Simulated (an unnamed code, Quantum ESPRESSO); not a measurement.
# Bands by layer and vacuum level of monolayer H-MoSe2, part 4 of 6

Aim: the bands that angle-resolved photoemission would see on monolayer H-MoSe2, and the vacuum level.

From the literature, measured:
- Band energy, valence band maximum at K above valence band at Gamma: 0.4 eV (constant-current scanning tunnelling spectroscopy; MBE-grown monolayer on graphite; 77 K; K-point edge taken as mid-point of the transition from TMD to graphite states; MoSe2 spectrum not shown in the passage). “Visualizing band offsets and edge states in bilayer–monolayer transition metal dichalcogenides lateral heterojunction”, 2016, pmc:4735610.
- Band energy, valence band maximum at K relative to Fermi level: -1.53 eV (ARPES, 70 eV photons; MBE-grown monolayer, no potassium doping; 40 K; Relative to Fermi level, which depends on doping and substrate; only differences between band energies compare with an ideal-crystal calculation). “Direct observation of the transition from indirect to direct bandgap in atomically thin epitaxial MoSe2”, 2014, arxiv:1401.3386.
- Work function, local work function difference between wire and hole regions (not absolute): 0.16 eV (field emission resonance spectroscopy with STM; MBE-grown islands on hBN nanomesh on Ru(0001); 77 K; Work function difference approximated from first field emission resonance peak; modulation imposed by underlying hBN/Ru moiré, not an absolute work function). “Band gap renormalization and work function tuning in MoSe2/hBN/Ru(0001) heterostructures”, 2016, arxiv:1609.01777.

The unnamed code and Quantum ESPRESSO 7.5; DFT, LDA, plane-wave PAW, default files, scalar-relativistic (the session's first sound run).

So far, gap on the k-mesh (eV): step 2 (the crystal that the slab is cut from) 0.851.

### Step 5. Quantum ESPRESSO: self-consistent run

This step: DFT, LDA, plane waves, ultrasoft GBRV pseudopotentials, scalar-relativistic (Quantum ESPRESSO 7.5).

The main run's cell is run in Quantum ESPRESSO, with other potentials, to see which digits hang on the program.

scf.in

```
&control
  calculation = 'scf'
  prefix = 'pes'
  outdir = './tmp'
  pseudo_dir = './pp'
  tprnfor = .true.
/
&system
  ibrav = 0
  nat = 3
  ntyp = 2
  ecutwfc = 40.0
  ecutrho = 200.0
  occupations = 'smearing'
  nbnd = 21
  smearing = 'fd'
  degauss = 0.00147
/
&electrons
  conv_thr = 1.8e-08
  mixing_beta = 0.3
  electron_maxstep = 120
  mixing_mode = 'local-TF'
/
ATOMIC_SPECIES
Se 78.9710 se_lda_v1.uspp.F.UPF
Mo 95.9500 mo_lda_v1.uspp.F.UPF
CELL_PARAMETERS angstrom
 3.207597680 -0.000000000 -0.000000000
 -1.603798840 2.777861076 0.000000000
 -0.000000000 0.000000000 18.225535999
ATOMIC_POSITIONS crystal
Se -0.000000000 -0.000000000 0.591150361
Mo 0.333333333 0.666666667 0.499940976
Se -0.000000000 -0.000000000 0.408731329
K_POINTS automatic
12 12 1 0 0 0
```

Launch:

```sh
$ OMP_NUM_THREADS=1 mpirun -n 4 pw.x -nk 4 -in scf.in > scf.out
```

Output:

```text
Program PWSCF v.7.5 starts

     This program is part of the open-source Quantum ESPRESSO suite
     for quantum simulation of materials; please cite
         "P. Giannozzi et al., J. Phys.:Condens. Matter 21 395502 (2009);
         "P. Giannozzi et al., J. Phys.:Condens. Matter 29 465901 (2017);
         "P. Giannozzi et al., J. Chem. Phys. 152 154105 (2020);
          URL
     in publications or presentations arising from this work. More details at

     Parallel version (MPI & OpenMP), running on       4 processor cores
     Number of MPI processes:                 4
     Threads/MPI process:                     1

     MPI processes distributed on     1 nodes
     27165 MiB available memory on the printing compute node when the environment starts

     Current dimensions of program PWSCF are:
     Max number of different atomic species (ntypx) = 10
     Max number of k-points (npk) =  40000
     Max angular momentum in pseudopotentials (lmaxx) =  4
     Message from routine setup:
     using ibrav=0 with symmetry is DISCOURAGED, use correct ibrav instead

     K-points division:     npool     =       4
     Subspace diagonalization in iterative solution of the eigenvalue problem:
     a serial algorithm will be used

     G-vector sticks info
     --------------------
     sticks:   dense  smooth     PW     G-vecs:    dense   smooth      PW
     Sum         511     409    121                52433    37399    6413

     Using Slab Decomposition

     bravais-lattice index     =            0
     lattice parameter (alat)  =       6.0615  a.u.
     unit-cell volume          =    1095.8909 (a.u.)^3
     number of atoms/cell      =            3
     number of atomic types    =            2
     number of electrons       =        26.00
     number of Kohn-Sham states=           21
     kinetic-energy cutoff     =      40.0000  Ry
     charge density cutoff     =     200.0000  Ry
     scf convergence threshold =      1.8E-08
     mixing beta               =       0.3000
     number of iterations used =            8  local-TF  mixing
     Exchange-correlation= SLA  PZ   NOGX NOGC
                           (   1   1   0   0   0   0   0)

     celldm(1)=   6.061481  celldm(2)=   0.000000  celldm(3)=   0.000000
     celldm(4)=   0.000000  celldm(5)=   0.000000  celldm(6)=   0.000000

     crystal axes: (cart. coord. in units of alat)
               a(1) = (   1.000000  -0.000000  -0.000000 )
               a(2) = (  -0.500000   0.866025   0.000000 )
               a(3) = (  -0.000000   0.000000   5.681989 )

     reciprocal axes: (cart. coord. in units 2 pi/alat)
               b(1) = (  1.000000  0.577350  0.000000 )
               b(2) = (  0.000000  1.154701  0.000000 )
               b(3) = (  0.000000  0.000000  0.175995 )

     PseudoPot. # 1 for Se read from file:
     ./pp/se_lda_v1.uspp.F.UPF
     Pseudo is Ultrasoft + core correction, Zval =  6.0
     Generated by new atomic code, or converted to UPF format
     Using radial grid of  877 points,  6 beta functions with:
                l(1) =   0
                l(2) =   0
                l(3) =   1
                l(4) =   1
                l(5) =   2
                l(6) =   2
     Q(r) pseudized with  8 coefficients,  rinner =    1.300   1.300   1.300
                                                       1.300   1.300

     PseudoPot. # 2 for Mo read from file:
     ./pp/mo_lda_v1.uspp.F.UPF
     Pseudo is Ultrasoft + core correction, Zval = 14.0
     Generated by new atomic code, or converted to UPF format
     Using radial grid of  889 points,  6 beta functions with:
                l(1) =   0
                l(2) =   0
                l(3) =   1
                l(4) =   1
                l(5) =   2
                l(6) =   2
     Q(r) pseudized with  6 coefficients,  rinner =    1.000   1.000   1.000
                                                       1.000   1.000

     atomic species   valence    mass     pseudopotential
     Se                6.00    78.97100     Se( 1.00)
     Mo               14.00    95.95000     Mo( 1.00)

      6 Sym. Ops. (no inversion) found

   Cartesian axes

     site n.     atom                  positions (alat units)
         1        Se     tau(   1) = (   0.0000000   0.0000000   3.3589101  )
         2        Mo     tau(   2) = (  -0.0000000   0.5773503   2.8406593  )
         3        Se     tau(   3) = (   0.0000000   0.0000000   2.3224071  )

     number of k points=    19  Fermi-Dirac smearing, width (Ry)=  0.0015
                       cart. coord. in units 2pi/alat
        k(    1) = (   0.0000000   0.0000000   0.0000000), wk =   0.0138889
        k(    2) = (   0.0000000   0.0962250   0.0000000), wk =   0.0833333
        k(    3) = (   0.0000000   0.1924501   0.0000000), wk =   0.0833333
        k(    4) = (   0.0000000   0.2886751   0.0000000), wk =   0.0833333
        k(    5) = (   0.0000000   0.3849002   0.0000000), wk =   0.0833333
        k(    6) = (   0.0000000   0.4811252   0.0000000), wk =   0.0833333
        k(    7) = (   0.0000000  -0.5773503   0.0000000), wk =   0.0416667
        k(    8) = (   0.0833333   0.1443376   0.0000000), wk =   0.0833333
        k(    9) = (   0.0833333   0.2405626   0.0000000), wk =   0.1666667
        k(   10) = (   0.0833333   0.3367877   0.0000000), wk =   0.1666667
        k(   11) = (   0.0833333   0.4330127   0.0000000), wk =   0.1666667
        k(   12) = (   0.0833333   0.5292377   0.0000000), wk =   0.1666667
        k(   13) = (   0.1666667   0.2886751   0.0000000), wk =   0.0833333
        k(   14) = (   0.1666667   0.3849002   0.0000000), wk =   0.1666667
        k(   15) = (   0.1666667   0.4811252   0.0000000), wk =   0.1666667
        k(   16) = (   0.1666667   0.5773503   0.0000000), wk =   0.0833333
        k(   17) = (   0.2500000   0.4330127   0.0000000), wk =   0.0833333
        k(   18) = (   0.2500000   0.5292377   0.0000000), wk =   0.1666667
        k(   19) = (   0.3333333   0.5773503   0.0000000), wk =   0.0277778

     Dense  grid:    52433 G-vectors     FFT dimensions: (  27,  27, 160)

     Smooth grid:    37399 G-vectors     FFT dimensions: (  25,  25, 144)

     Initial potential from superposition of free atoms

     starting charge      25.9990, renormalised to      26.0000

     negative rho (up, down):  2.470E-03 0.000E+00
     Starting wfcs are   21 randomized atomic wfcs

     Self-consistent Calculation

[...]
Davidson diagonalization with overlap
     ethr =  4.64E-06,  avg # of iterations =  6.7

     negative rho (up, down):  2.295E-03 0.000E+00

     total energy              =    -226.02497074 Ry
     estimated scf accuracy    <       0.00027490 Ry

     iteration #  9     ecut=    40.00 Ry     beta= 0.30
     Davidson diagonalization with overlap
     ethr =  1.06E-06,  avg # of iterations =  5.5

     negative rho (up, down):  3.313E-03 0.000E+00

     total energy              =    -226.02502204 Ry
     estimated scf accuracy    <       0.00024198 Ry

     iteration # 10     ecut=    40.00 Ry     beta= 0.30
     Davidson diagonalization with overlap
     ethr =  9.31E-07,  avg # of iterations =  4.3

     negative rho (up, down):  2.903E-03 0.000E+00

     total energy              =    -226.02507283 Ry
     estimated scf accuracy    <       0.00002810 Ry

     iteration # 11     ecut=    40.00 Ry     beta= 0.30
     Davidson diagonalization with overlap
     ethr =  1.08E-07,  avg # of iterations =  4.8

     negative rho (up, down):  2.535E-03 0.000E+00

     total energy              =    -226.02507899 Ry
     estimated scf accuracy    <       0.00000836 Ry

     iteration # 12     ecut=    40.00 Ry     beta= 0.30
     Davidson diagonalization with overlap
     ethr =  3.22E-08,  avg # of iterations =  3.3

     negative rho (up, down):  2.536E-03 0.000E+00

     total energy              =    -226.02508123 Ry
     estimated scf accuracy    <       0.00000005 Ry

     iteration # 13     ecut=    40.00 Ry     beta= 0.30
     Davidson diagonalization with overlap
     ethr =  1.87E-10,  avg # of iterations =  4.3

     negative rho (up, down):  2.538E-03 0.000E+00

     total energy              =    -226.02508133 Ry
     estimated scf accuracy    <       0.00000004 Ry

     iteration # 14     ecut=    40.00 Ry     beta= 0.30
     Davidson diagonalization with overlap
     ethr =  1.55E-10,  avg # of iterations =  2.0

     negative rho (up, down):  2.531E-03 0.000E+00

     End of self-consistent calculation

          k = 0.0000 0.0000 0.0000 (  4641 PWs)   bands (ev):

   -60.3507 -34.6348 -34.3473 -34.3473 -14.3934 -13.3143  -5.5114  -1.9030
    -1.9030  -1.8756  -0.8197  -0.8197  -0.2712   3.4101   3.4101   3.6758
     3.6758   4.8437   5.2663   5.7552   6.8154

          k = 0.0000 0.0962 0.0000 (  4631 PWs)   bands (ev):

   -60.3484 -34.6297 -34.3715 -34.3528 -14.2857 -13.2557  -5.3812  -2.1680
    -2.1410  -1.7930  -0.9935  -0.7166  -0.2786   3.0919   3.1545   3.5086
     3.5663   5.0328   5.4099   5.9903   7.2798

          k = 0.0000 0.1925 0.0000 (  4671 PWs)   bands (ev):

   -60.3420 -34.6156 -34.4372 -34.3677 -13.9765 -13.0875  -5.0371  -2.8137
    -2.6906  -1.4851  -1.4041  -0.7911  -0.3876   2.3806   2.7639   3.1210
     3.9095   5.4424   5.8179   6.4188   7.9048

          k = 0.0000 0.2887 0.0000 (  4673 PWs)   bands (ev):

   -60.3333 -34.5963 -34.5257 -34.3880 -13.5100 -12.8353  -4.7033  -3.5061
    -3.3734  -1.8662  -1.1861  -1.0511  -0.7050   2.0592   2.7235   2.9581
     4.2374   6.0487   6.4468   6.9727   8.3869

          k = 0.0000 0.3849 0.0000 (  4678 PWs)   bands (ev):

   -60.3245 -34.6130 -34.5769 -34.4082 -12.9707 -12.5498  -4.9766  -4.1047
    -3.7240  -2.2565  -1.5597  -0.9053  -0.6181   2.2184   2.4752   3.4224
     4.4525   6.7741   7.1524   7.6246   7.7949

          k = 0.0000 0.4811 0.0000 (  4688 PWs)   bands (ev):

   -60.3181 -34.6761 -34.5627 -34.4229 -12.5047 -12.3125  -5.5590  -4.6840
    -3.7484  -2.5106  -1.7642  -0.7097  -0.3269   2.4186   2.5698   3.8038
     4.5577   6.4297   7.5096   7.5243   8.4266

          k = 0.0000-0.5774 0.0000 (  4684 PWs)   bands (ev):

   -60.3157 -34.6991 -34.5575 -34.4283 -12.3119 -12.2180  -5.8157  -4.9053
    -3.7845  -2.5983  -1.8248  -0.5318  -0.2328   2.4346   2.7853   3.9332
     4.5874   5.8426   7.6670   7.8684   8.4767

          k = 0.0833 0.1443 0.0000 (  4662 PWs)   bands (ev):

   -60.3440 -34.6201 -34.4152 -34.3642 -14.0772 -13.1421  -5.1413  -2.6119
    -2.4975  -1.5964  -1.4261  -0.5948  -0.3343   2.5770   2.7463   3.1884
     3.8338   5.3179   5.6873   6.3043   7.7854

          k = 0.0833 0.2406 0.0000 (  4665 PWs)   bands (ev):

[...]
4.1700   5.8297   6.2141   6.8000   8.2535

          k = 0.0833 0.3368 0.0000 (  4664 PWs)   bands (ev):

[...]
4.3920   6.5317   6.9186   7.4506   8.4547

          k = 0.0833 0.4330 0.0000 (  4678 PWs)   bands (ev):

[...]
4.4291   7.0318   7.5030   7.6023   8.2840

          k = 0.0833 0.5292 0.0000 (  4678 PWs)   bands (ev):

[...]
4.2712   6.1012   8.1123   8.1194   8.7615

          k = 0.1667 0.2887 0.0000 (  4672 PWs)   bands (ev):

[...]
4.3988   6.4501   6.8338   7.4020   8.7677

          k = 0.1667 0.3849 0.0000 (  4675 PWs)   bands (ev):

[...]
4.5035   7.2024   7.5757   8.0102   8.2262

          k = 0.1667 0.4811 0.0000 (  4703 PWs)   bands (ev):

[...]
4.5313   6.7372   8.2649   8.2665   9.1238

          k = 0.1667 0.5774 0.0000 (  4698 PWs)   bands (ev):

   -60.3137 -34.6704 -34.5531 -34.4834 -12.1763 -12.1252  -5.4184  -4.9889
    -3.6497  -2.9100  -2.0993  -1.7986  -0.0048   2.3328   3.1296   3.3830
     4.5306   6.1897   8.6629   8.9600   9.1994

          k = 0.2500 0.4330 0.0000 (  4706 PWs)   bands (ev):

   -60.3157 -34.6343 -34.5576 -34.4953 -12.3564 -12.2105  -4.9969  -4.6985
    -3.3419  -3.1329  -2.7355  -1.4854  -0.1959   2.2066   2.9547   2.9742
     4.6967   7.2769   8.0967   8.2863   8.7965

          k = 0.2500 0.5292 0.0000 (  4720 PWs)   bands (ev):

   -60.3125 -34.6387 -34.5505 -34.5304 -12.0977 -12.0692  -5.0619  -4.9850
    -3.5917  -2.9935  -2.9932  -1.8507   0.0670   2.1573   2.9152   3.3636
     4.8993   6.6868   7.9627   8.8622   9.5268

          k = 0.3333 0.5774 0.0000 (  4740 PWs)   bands (ev):

   -60.3113 -34.6126 -34.5712 -34.5479 -12.0133 -12.0047  -5.1853  -4.5971
    -4.0168  -3.2076  -2.9202  -2.0173   0.2267   1.9837   2.7675   3.6188
     5.0904   7.0640   7.0804   9.2006  10.3170

     the Fermi energy is     1.0783 ev

!    total energy              =    -226.02508134 Ry
     estimated scf accuracy    <          6.6E-09 Ry
     smearing contrib. (-TS)   =       0.00000000 Ry
     internal energy E=F+TS    =    -226.02508134 Ry

     The total energy is F=E-TS. E is the sum of the following terms:
     one-electron contribution =    -927.60457287 Ry
     hartree contribution      =     465.67692884 Ry
     xc contribution           =     -78.00638339 Ry
     ewald contribution        =     313.90894609 Ry

     convergence has been achieved in  14 iterations

     negative rho (up, down):  2.531E-03 0.000E+00

     Forces acting on atoms (cartesian axes, Ry/au):

     atom    1 type  1   force =     0.00000000    0.00000000    0.00567868
     atom    2 type  2   force =     0.00000000   -0.00000000   -0.00000063
     atom    3 type  1   force =     0.00000000    0.00000000   -0.00567805

     Total force =     0.008030     Total SCF correction =     0.000095

     XML data file, charge density, pseudopotentials, collected wavefunctions

     Called by init_run:

     Called by electrons:

     Called by c_bands:

     Called by *egterg:

     Called by h_psi:

     General routines

     Parallel routines

=------------------------------------------------------------------------------=
   JOB DONE.
=------------------------------------------------------------------------------=
```

Numbers from this step:

* free energy: -3075.2279 eV
* Fermi energy: 1.078 eV
* gap on the k-mesh: 1.598 eV

### Step 6. Quantum ESPRESSO: planar potential

pp.x writes the bare plus Hartree potential and average.x takes its planar mean, whose flat part in the vacuum is the vacuum level.

pp.in

```
&inputpp
  prefix = 'pes'
  outdir = './tmp'
  filplot = 'v.dat'
  plot_num = 11
/
```

average.in

```
1
v.dat
1.0
400
3
3.779
```

Launch:

```sh
$ OMP_NUM_THREADS=1 pp.x -in pp.in > pp.out
$ OMP_NUM_THREADS=1 average.x < average.in > average.out
```

Output:

```text
[banner, memory and clock lines left out]
Program POST-PROC v.7.5 starts

          URL

     ./tmp/pes.save/

     IMPORTANT: XC functional enforced from input :
     Exchange-correlation= PZ
                           (   1   1   0   0   0   0   0)
     Any further DFT definition will be discarded
     Please, verify this is what you really want

     G-vector sticks info

     negative rho (up, down):  2.531E-03 0.000E+00

     Calling punch_plot, plot_num =  11
     Writing data to file  v.dat
     Message from routine chdens:
     namelist plot not found or invalid, exiting
```

This step gave:

- ionisation potential, upper face: 5.534 eV
- upper vacuum level less the lowest empty level (Kohn–Sham affinity): 3.935 eV
- ionisation potential, lower face: 5.534 eV

From the valence-band maximum. Planar mean, electrostatic potential against z:

```tsv
z (Å)	planar mean, electrostatic potential (eV)
0	5.53
1	5.53
2	5.53
3	5.53
4	5.53
5	5.50
6	4.78
7	-8.43
8	-7.83
9	-25.2
10	-5.24
11	-14.7
12	4.06
13	5.46
14	5.53
15	5.53
16	5.53
17	5.53
18	5.53
```

(Continued in part 5 of 6.)

[Logs are printed without paths, hosts, clocks, repeated set-up lines and the standing remarks that a program may print on its own settings, such as how far it seeks lower states.]

[Hosts, paths, dates, database ids (printed as entryN), source tags and the programs' standing remarks are cut or masked in the printed files.]

[Maps of the electrostatic potential energy from the unnamed code leave out the sawtooth potential of an applied field or a dipole correction, so their vacuum need not be flat; work functions include it.]
